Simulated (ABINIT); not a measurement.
## How slowly RPA converges: RbPbCl3 (Pm-3m)

Aim: the RPA correlation energy of RbPbCl3 (Pm-3m) as bands and response cutoff rise.

Calculated with ABINIT 10.8.3; LDA and many-body steps on it, plane waves.

Most raw output is cut from this account.

### 1. The structure

Symmetry: Pm-3m, No. 221, cubic system. The conventional cell has a = 5.723 Å, b = 5.723 Å, c = 5.723 Å, α = 90.00°, β = 90.00°, γ = 90.00°. Nearest to Rb lie 12 Cl at 4.05 Å. Nearest to Pb lie 6 Cl at 2.86 Å. Nearest to Cl lie 2 Pb at 2.86 Å and 4 Rb at 4.05 Å. Farther neighbours and most contacts between anions are not listed.

The cell and positions are those that the Materials Project relaxed with its own functionals (PBE, PBE+U or r2SCAN), kept fixed. Spin-orbit coupling is left out unless a step names it.

### 2. Empty states on the mesh, 2×2×2 mesh, 639 bands

This step: ABINIT 10.8.3; DFT, LDA, plane waves, norm-conserving pseudopotentials.

The sums over transitions need many empty states on a uniform mesh; this step solves for them.

run.abi

```
acell 3*1.0 Angstrom
rprim 
  5.723076000000 0.000000000000 0.000000000000
  0.000000000000 5.723076000000 0.000000000000
  0.000000000000 0.000000000000 5.723076000000
ntypat 3
znucl 37 82 17
natom 5
typat 1 2 3 3 3
xred 
  0.500000000000 0.500000000000 0.500000000000
  -0.000000000000 -0.000000000000 -0.000000000000
  0.500000000000 -0.000000000000 -0.000000000000
  -0.000000000000 0.500000000000 -0.000000000000
  -0.000000000000 -0.000000000000 0.500000000000
pp_dirpath "pseudos"
pseudos "Rb.upf, Pb.upf, Cl.upf"
ecut 24
ngkpt 2 2 2
nshiftk 1
shiftk 0 0 0
kptopt 1
chksymbreak 0
iscf -2
irdden 1
istwfk *1
nband 639
nbdbuf 58
tolwfr 1e-09
nstep 60
prtvol 0
indata_prefix "in"
outdata_prefix "out"
tmpdata_prefix "tmp"
```

Command:

```bash
$ OMP_NUM_THREADS=1 mpirun -n 4 abinit run.abi > log
```

Run time: 8.2 min. Hardware: 4 MPI ranks of Arm Neoverse V2, shared host; peak memory 0.73 GiB.

This step gave:

- gap: 2.013 eV
- k of the valence top: 0.5, 0.5, 0.5
- k of the conduction bottom: 0.5, 0.5, 0.5
- least direct gap: 2.013 eV
- k points computed: 4
- lowest point of the top converged band, above the valence top: 114.0897 eV

On this mesh the gap is 2.013 eV.

The density comes from a self-consistent run that is not shown.

### 3. RPA energy: 2×2×2 mesh, 113 bands, screening to 43.5 eV

The RPA dielectric matrix is built and inverted for each q.

This step: RPA screening on LDA, plane waves, norm-conserving pseudopotentials.

Edit run.abi of step 2 so:

```diff
@@ -23,10 +23,15 @@
 chksymbreak 0
-iscf -2
-irdden 1
 istwfk *1
-nband 639
-nbdbuf 58
-tolwfr 1e-09
-nstep 60
-prtvol 0
+occopt 1
+irdwfk 1
+optdriver 3
+nband 113
+ecuteps 1.6
+inclvkb 2
+awtr 1
+symchi 1
+gwcalctyp 1
+nfreqre 0
+nfreqim 8
+gwrpacorr 1
 indata_prefix "in"
```

Wall time 19 s (4 MPI ranks); peak memory 0.87 GiB; 77 s of CPU time.

This step gave:

```yaml
eps_infinity_with_local_fields_on_this_mesh_along_the_program_s_q_direction: 6.839
the_same_without_local_fields: 7.649
plasma_frequency: 17.99 eV
plane_waves_in_the_screening_matrix: 123
rpa_correlation_energy: -23.14 eV
```

Local fields lower ε∞ by 11 %. On a Γ-centred mesh this coarse the value itself is usually too large, while a short band sum pulls it down.

### 4. RPA energy: 2×2×2 mesh, 219 bands, screening to 70.7 eV

Edit run.abi of step 3 so:

```diff
@@ -27,4 +27,4 @@
 optdriver 3
-nband 113
-ecuteps 1.6
+nband 219
+ecuteps 2.6
 inclvkb 2
```

Elapsed: 48 s, on 4 MPI ranks; peak memory 1.2 GiB; 3.2 min of CPU time.

This step gave:

```
ε∞ with local fields, on this mesh, along the program's q direction : 6.735
the same without local fields                                       : 7.664
plasma frequency                                                    : 17.99 eV
plane waves in the screening matrix                                 : 251
RPA correlation energy                                              : -36.21 eV
```

### 5. RPA energy: 2×2×2 mesh, 385 bands, screening to 108.8 eV

Edit run.abi of step 4 so:

```diff
@@ -27,4 +27,4 @@
 optdriver 3
-nband 219
-ecuteps 2.6
+nband 385
+ecuteps 4
 inclvkb 2
```

Elapsed: 2.5 min, on 4 MPI ranks; peak memory 2.1 GiB.

This step gave:

```
ε∞ with local fields, on this mesh, along the program's q direction : 6.703
the same without local fields                                       : 7.669
plasma frequency                                                    : 17.99 eV
plane waves in the screening matrix                                 : 461
RPA correlation energy                                              : -46.63 eV
```

### 6. RPA energy: 2×2×2 mesh, 581 bands, screening to 144.2 eV

Edit run.abi of step 5 so:

```diff
@@ -27,4 +27,4 @@
 optdriver 3
-nband 385
-ecuteps 4
+nband 581
+ecuteps 5.3
 inclvkb 2
```

The job ended after 6.3 min (4 MPI ranks; peak memory 2.9 GiB).

Numbers from this step:

| Property | Result |
| --- | --- |
| ε∞ with local fields, on this mesh, along the program's q direction | 6.703 |
| the same without local fields | 7.672 |
| plasma frequency | 17.99 eV |
| plane waves in the screening matrix | 739 |
| RPA correlation energy | -54.6617 eV |

### 7. RPA energy: 2×2×2 mesh, 219 bands, screening to 136.1 eV, 4 frequencies

Edit run.abi of step 6 so:

```diff
@@ -27,4 +27,4 @@
 optdriver 3
-nband 581
-ecuteps 5.3
+nband 219
+ecuteps 5
 inclvkb 2
@@ -34,3 +34,3 @@
 nfreqre 0
-nfreqim 8
+nfreqim 4
 gwrpacorr 1
```

Run time: 83 s. Hardware: 4 MPI ranks; peak memory 1.6 GiB; 5.6 min of CPU time.

This step gave:

```
ε∞ with local fields, on this mesh, along the program's q direction : 6.683
the same without local fields                                       : 7.664
plasma frequency                                                    : 17.99 eV
plane waves in the screening matrix                                 : 691
RPA correlation energy                                              : -41.30 eV
```

### 8. The rungs together

Times are wall times on 4 MPI ranks of Arm Neoverse V2, shared host, good to a factor of about two.

```
bands  cutoff (eV)  plane waves  frequencies  E_c (eV/atom)     time
  113         43.5          123            8         -4.627     19 s
  219         70.7          251            8         -7.242     48 s
  385        108.8          461            8         -9.325  2.5 min
  581        144.2          739            8        -10.932  6.3 min
  219        136.1          691            4         -8.260     83 s
```

### 9. Summary of results

```yaml
2x2x2_mesh_113_bands_screening_to_43p5_ev: -4.627 eV/atom
2x2x2_mesh_219_bands_screening_to_70p7_ev: -7.242 eV/atom
2x2x2_mesh_385_bands_screening_to_108p8_ev: -9.325 eV/atom
2x2x2_mesh_581_bands_screening_to_144p2_ev: -10.932 eV/atom
limit_by_the_two_highest_rungs: -13.99 eV/atom
```

In words: Rows off the diagonal of bands and cutoff are checks and stay out of the ladder. The energy is still falling: −1.607 eV/atom over the last rung. A line in cutoff^(−3/2) puts the limit near -13.99 eV/atom, 28 % beyond the top rung; the pair below gives -11.62, so the estimate is rough. The value holds the valence electrons of these pseudopotentials alone, on one mesh; differences between structures converge far faster than the total.

[Paths, hosts, dates, memory and timing lines, banners, echoed tables and standing remarks are left out of the program output.]

[Logs are printed without paths, hosts, clocks, repeated set-up lines and the standing remarks that a program may print on its own settings, such as how far it seeks lower states.]

[Runs of the session that timed out or met a known fault of the program may be left out.]

[Hosts, paths, dates, database ids (printed as entryN), source tags and the programs' standing remarks are cut or masked in the printed files.]

[G0W0 gaps are taken among the corrected bands and points alone; a level outside them can change the order at an edge.]

[Where the unnamed code stands beside ABINIT at settings called matched, ABINIT's density can come from a denser mesh and the files from another edition; pairs whose starting gaps differed by over 0.03 eV were left out, so agreement reads better than it is.]
